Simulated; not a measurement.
# Band gap of NaNbO3 (Lueshite) from density functionals to GW, part 2 of 2

What gap does each level of theory give for NaNbO3 (Lueshite), and in what time?

Density functionals, hybrids and G0W0, plane waves, PAW. Known limits of the many-body steps: finite bands, screening cutoff and k mesh; no spin-orbit coupling in G0W0.

So far. Step 6 (PBE0 on the 4×4×4 mesh): Over mesh and listed points the gap is 3.799 eV, from k = (0.500, 0.500, 0.500) to k = Γ. The least direct gap found is 4.627 eV, at k = Γ. PBE0 against HSE06: 3.799 − 3.051 = +0.748 eV, with the same mesh, files and cutoff, and both edges at the same k points. Step 7 (G0W0@LDA, 4×4×4 mesh, 472 empty bands, screening to 230 …): Over 7 of 10 irreducible mesh points the G0W0 gap is 3.047 eV, from k = (-0.500, -0.500, -0.500) to k = Γ.

The database entry behind the starting cell is an old determination (1925), so it need not match the best structure at ambient conditions.

In doubt: masses and optical values from hybrid runs of this build are listed as unsure (steps 8, 9), which bears on the screening that GW takes from such a start.

**8. G0W0@HSE06, 4×4×4 mesh, 472 empty bands, screening to 230 eV**

This step: G0W0 on HSE06, plane waves, PAW.

Contents of input.yaml:

```yaml
crystal:
  lattice:
    - [3.906, 0.0, 0.0]
    - [0.0, 3.906, 0.0]
    - [0.0, 0.0, 3.906]
  atoms:
    - { symbol: Na, position: [0.0, 0.0, 0.0] }
    - { symbol: Nb, position: [0.5, 0.5, 0.5] }
    - { symbol: O, position: [0.5, 0.5, 0.0] }
    - { symbol: O, position: [0.0, 0.5, 0.5] }
    - { symbol: O, position: [0.5, 0.0, 0.5] }
kpoints:
  mp_grid: { grid: [4, 4, 4] }
hamiltonian:
  xc: hse06
scf:
  occupations: { method: fixed }
gw:
  n_empty_bands: 472
  ecut_chi: 230.0
  qp_bands: [v2, c2]
  qp_kpoints: band_edges
  screening: { model: contour_deformation }
```

Launch:

```sh
$ dft run input.yaml --threads 2 --pin off --max-ram 92160MiB --backend cuda --events-out ev --progress --plain --runs-dir out --devices 1 --max-vram 13GiB  # rebuilt from the run's record
```

Numbers of over 12 decimals in the logs are rounded to 6 here.

What it wrote:

```text
GPUs: using 1 of 1 available (devices: 1).
[...]
GPU FFT provider: cuFFT
GPU libraries: cuBLAS 13.8.2, cuFFT 12.4.0, cuSOLVER 12.3.4
Crystal: 5 atoms, lattice volume = 59.593 Å³
Basis set: ecut = 420 eV, 1189 PW (Γ)
Bands: 25, of which v1, the nominal top of the filled ones, is band 20 counted from 1 (19 counted from 0)
Symmetry: 48 space group operations
[...]
k-points: 10 of 64
[...]
1    21      9.8596   -12.3503    -4.9101   -17.6287  0.8070    10.2294    10.2281  root
     1    22     11.4253   -13.8459    -4.8461   -19.1085  0.7874    11.8440    11.8419  root
[...]
9    19      6.7633   -26.1963     3.9534   -22.2225  0.7551     6.7430     6.7430  root
     9    20      6.7633   -26.1963     3.9534   -22.2225  0.7551     6.7430     6.7430  root
     9    21     14.3498   -14.3106    -6.1544   -20.7957  0.7388    14.6816    14.6806  root
     9    22     14.3498   -14.3106    -6.1544   -20.7957  0.7388    14.6816    14.6806  root
[key lines of the parts left out:]
Free energy (F): -7747.580356 eV
Fermi energy:    6.763348 eV
```

Elapsed: 26 s, on 1 × NVIDIA H100 80GB HBM3 (shared by 6 runs) with 2 threads of AMD EPYC 7R13 (Zen 3), shared host; peak memory 1.7 GiB.

This step gave:

| Quantity | Value |
| --- | --- |
| bands summed | 492 |
| RPA ε∞ on this mesh (eigenvalues) | 4.493, 4.493, 4.493 |
| plane waves in the screening matrix | 461 |
| G0W0 gap over the corrected points | 3.437 eV |
| k of the valence top | -0.5, -0.5, -0.5 |
| k of the conduction bottom | 0, 0, 0 |
| starting gap on the mesh | 3.051 eV |
| Z at the valence top | 0.7551 |
| Z at the conduction bottom | 0.8077 |
| least direct G0W0 gap over the corrected points | 4.324 eV |

Over 7 of 10 irreducible mesh points the G0W0 gap is 3.437 eV, from k = (-0.500, -0.500, -0.500) to k = Γ. The HSE06 gap of this run on the mesh is 3.051 eV. The two states that bound the G0W0 gap lie that far apart at the start, so the correction of the gap is 3.437 − 3.051 = +0.386 eV. G0W0@HSE06 against G0W0@LDA with 492 bands: 3.437 − 3.047 = +0.390 eV, with the same mesh, files and cutoffs, and both edges at the same k points.

**9. G0W0@PBE0, 4×4×4 mesh, 472 empty bands, screening to 230 eV**

This step: G0W0 on PBE0, plane waves, PAW.

Changes to input.yaml since step 8:

```diff
@@ -14,3 +14,3 @@
 hamiltonian:
-  xc: hse06
+  xc: pbe0
 scf:
```

What it wrote:

```text
GPUs: using 1 of 1 available (devices: 1).
[...]
GPU FFT provider: cuFFT
GPU libraries: cuBLAS 13.8.2, cuFFT 12.4.0, cuSOLVER 12.3.4
Crystal: 5 atoms, lattice volume = 59.593 Å³
Basis set: ecut = 420 eV, 1189 PW (Γ)
Bands: 25, of which v1, the nominal top of the filled ones, is band 20 counted from 1 (19 counted from 0)
Symmetry: 48 space group operations
[...]
k-points: 10 of 64
[...]
1    21     10.2112   -12.3293    -4.7938   -17.2397  0.8190    10.3279    10.3277  root
     1    22     11.7982   -13.8098    -4.7257   -18.6933  0.8013    11.9563    11.9560  root
[...]
9    19      6.3658   -26.2024     3.8027   -22.6317  0.7697     6.5973     6.5979  root
     9    20      6.3658   -26.2024     3.8027   -22.6317  0.7697     6.5973     6.5979  root
     9    21     14.7462   -14.2951    -5.9539   -20.3615  0.7601    14.8589    14.8586  root
     9    22     14.7462   -14.2951    -5.9539   -20.3615  0.7601    14.8589    14.8586  root
[key lines of the parts left out:]
Free energy (F): -7747.653676 eV
Fermi energy:    6.365848 eV
```

Elapsed: 24 s, on 1 × NVIDIA H100 80GB HBM3 (shared by 6 runs) with 2 threads; peak memory 1.7 GiB.

Numbers from this step:

| Quantity | Value |
| --- | --- |
| bands summed | 492 |
| RPA ε∞ on this mesh (eigenvalues) | 4.130, 4.130, 4.130 |
| plane waves in the screening matrix | 461 |
| G0W0 gap over the corrected points | 3.681 eV |
| k of the valence top | -0.5, -0.5, -0.5 |
| k of the conduction bottom | 0, 0, 0 |
| starting gap on the mesh | 3.799 eV |
| Z at the valence top | 0.7697 |
| Z at the conduction bottom | 0.8197 |
| least direct G0W0 gap over the corrected points | 4.569 eV |

Over 6 of 10 irreducible mesh points the G0W0 gap is 3.681 eV, from k = (-0.500, -0.500, -0.500) to k = Γ. The PBE0 gap of this run on the mesh is 3.799 eV. The two states that bound the G0W0 gap lie that far apart at the start, so the correction of the gap is 3.681 − 3.799 = −0.118 eV. G0W0@PBE0 against G0W0@HSE06 with 492 bands: 3.681 − 3.437 = +0.244 eV, with the same mesh, files and cutoffs, and both edges at the same k points. The program's warnings for this run: coarse exchange mesh.

**10. All levels together**

Each gap is the least one over the points named; times are wall times on shared hosts, not benchmarks. A G0W0 time includes the run's own self-consistent start. Runs with listed points see these and the mesh alone, so an edge that moves elsewhere is missed. Rows marked * are further runs, not shown as steps, whose inputs differ from the G0W0 step on the same start in the columns given; solver thresholds can differ too. Symmetry makes (0.500, 0.500, 0.500) and (-0.500, -0.500, -0.500) one point.

```
     level   mesh       files, cutoff  bands summed, screening                           points  gap (eV)               valence top  conduction bottom  least direct gap (eV)   time
       LDA  6×6×6  soft_2 PAW, 420 eV                        -                    mesh and path     1.673     (0.500, 0.500, 0.500)                  Γ                  2.425  7.5 s
   LDA+SOC  6×6×6  soft_2 PAW, 420 eV                        -           mesh and listed points     1.630     (0.500, 0.500, 0.500)                  Γ                  2.344  4.1 s
    r2SCAN  6×6×6  soft_2 PAW, 500 eV                        -           mesh and listed points     2.169     (0.500, 0.500, 0.500)                  Γ                  2.949  6.6 s
     HSE06  4×4×4  soft_2 PAW, 420 eV                        -           mesh and listed points     3.051     (0.500, 0.500, 0.500)                  Γ                  3.894   13 s
      PBE0  4×4×4  soft_2 PAW, 420 eV                        -           mesh and listed points     3.799     (0.500, 0.500, 0.500)                  Γ                  4.627  6.5 s
 G0W0@LDA*  4×4×4  soft_2 PAW, 420 eV                97, 69 eV  7 of 10 irreducible mesh points     2.959  (-0.500, -0.500, -0.500)                  Γ                  3.701  4.9 s
 G0W0@LDA*  4×4×4  soft_2 PAW, 420 eV              239, 138 eV  7 of 10 irreducible mesh points     2.962  (-0.500, -0.500, -0.500)                  Γ                  3.745  6.9 s
  G0W0@LDA  4×4×4  soft_2 PAW, 420 eV              492, 230 eV  7 of 10 irreducible mesh points     3.047  (-0.500, -0.500, -0.500)                  Γ                  3.856   12 s
G0W0@HSE06  4×4×4  soft_2 PAW, 420 eV              492, 230 eV  7 of 10 irreducible mesh points     3.437  (-0.500, -0.500, -0.500)                  Γ                  4.324   26 s
 G0W0@PBE0  4×4×4  soft_2 PAW, 420 eV              492, 230 eV  6 of 10 irreducible mesh points     3.681  (-0.500, -0.500, -0.500)                  Γ                  4.569   24 s
```

**11. Results**

* LDA, over mesh and path: 1.673 eV
* LDA+SOC, over mesh and listed points: 1.630 eV
* r2SCAN, over mesh and listed points: 2.169 eV
* HSE06, over mesh and listed points: 3.051 eV
* PBE0, over mesh and listed points: 3.799 eV
* G0W0@LDA (492 bands, 4×4×4), over 7 of 10 irreducible mesh points: 3.047 eV
* G0W0@HSE06, over 7 of 10 irreducible mesh points: 3.437 eV
* G0W0@PBE0, over 6 of 10 irreducible mesh points: 3.681 eV
* known limits: finite bands, screening cutoff and k mesh; no spin-orbit coupling in G0W0

**Reading.** The rows run from 1.630 eV (LDA+SOC) to 3.799 eV (PBE0). They differ in mesh, plane-wave cutoff, bands and screening cutoff of G0W0 and the points over which the gap was sought as well as in level, so only pairs that share these are like for like. LDA+SOC against LDA: 1.630 − 1.673 = −0.043 eV, with the same mesh, set of files (read in its fully relativistic form for the spin-orbit run) and cutoff, and both edges at the same k points. The spin-orbit run sees mesh and listed points alone, so its gap is an upper bound: the coupling can move an edge off these points, and the change over the zone, its sign included where it is small, is not known. PBE0 against HSE06: 3.799 − 3.051 = +0.748 eV, with the same mesh, files and cutoff, and both edges at the same k points. G0W0@HSE06 against G0W0@LDA with 492 bands: 3.437 − 3.047 = +0.390 eV, with the same mesh, files and cutoffs, and both edges at the same k points. G0W0@PBE0 against G0W0@HSE06 with 492 bands: 3.681 − 3.437 = +0.244 eV, with the same mesh, files and cutoffs, and both edges at the same k points. G0W0@LDA (492 bands, 4×4×4) moves the gap of its own start on the mesh by 3.047 − 1.651 = +1.396 eV, between the same two levels. Both edges that LDA shows over mesh and path lie at k points where levels were corrected. Levels at other points were not corrected, so a lower G0W0 gap elsewhere in the zone is not ruled out. G0W0@HSE06 moves the gap of its own start on the mesh by 3.437 − 3.051 = +0.386 eV, between the same two levels. Both edges that HSE06 shows over mesh and listed points lie at k points where levels were corrected. Levels at other points were not corrected, so a lower G0W0 gap elsewhere in the zone is not ruled out. G0W0@PBE0 moves the gap of its own start on the mesh by 3.681 − 3.799 = −0.118 eV, between the same two levels. Both edges that PBE0 shows over mesh and listed points lie at k points where levels were corrected. Levels at other points were not corrected, so a lower G0W0 gap elsewhere in the zone is not ruled out. What spin-orbit coupling does to the G0W0 levels was not computed, so no sum with the G0W0 gap is formed. For G0W0@LDA: from 97 bands and 69 eV to 492 bands and 230 eV the gap moves by 3.047 − 2.959 = +0.088 eV (rung by rung 2.959, 2.962, 3.047 eV); bands and screening cutoff rise together, so their parts are not told apart. A line in one over the bands through the two highest rungs gives 3.047 + (3.047 − 2.962) × 239 / (492 − 239) = 3.127 eV, and through the pair below 2.962 + (2.962 − 2.959) × 97 / (239 − 97) = 2.964 eV. The two differ by 0.163 eV, not under the 0.030 eV asked, so the law does not hold well over these rungs and the limit is not known. The other G0W0 rows are shown at one basis each (492 bands), so their distance from the limit is not known here. For G0W0@PBE0: the program's warnings for this run: coarse exchange mesh. The G0W0 runs are scalar-relativistic. This is the ideal cubic cell; tilts or off-centring, which many perovskites show locally, are not in it. No pair of G0W0 runs that differ in the mesh alone is shown (4×4×4 is a supercell whose nearest images lie 16 Å apart), so the error from the mesh is not known here. G0W0@LDA runs of this series with other atomic data on the same mesh, not shown as steps, give 3.096 eV (hard PAW, 930 eV, 719 bands, screening to 299 eV); where bands and cutoffs differ too, the part of the files is not isolated.

[Paths, hosts, dates, memory and timing lines, banners, echoed tables and standing remarks are left out of the program output.]

[Logs are printed without paths, hosts, clocks, repeated set-up lines and the standing remarks that a program may print on its own settings, such as how far it seeks lower states.]

[Runs of the session that timed out or met a known fault of the program may be left out.]

[Cells called generated may have been cut or substituted from an entry of the Crystallography Open Database or the Materials Project.]

[Hosts, paths, dates, database ids (printed as entryN), source tags and the programs' standing remarks are cut or masked in the printed files.]

[Where an RPA ε∞ is given, it is that of the G0W0 mesh and is not shown converged in it. Names of k-points follow the symmetry that the program found, which can be lower than the space group named. Band edges on a path are those of the sampled points; other points can move an edge, and change direct to indirect where valleys lie close.]

[Hybrid gaps are those of their k-mesh and are not shown converged in it.]
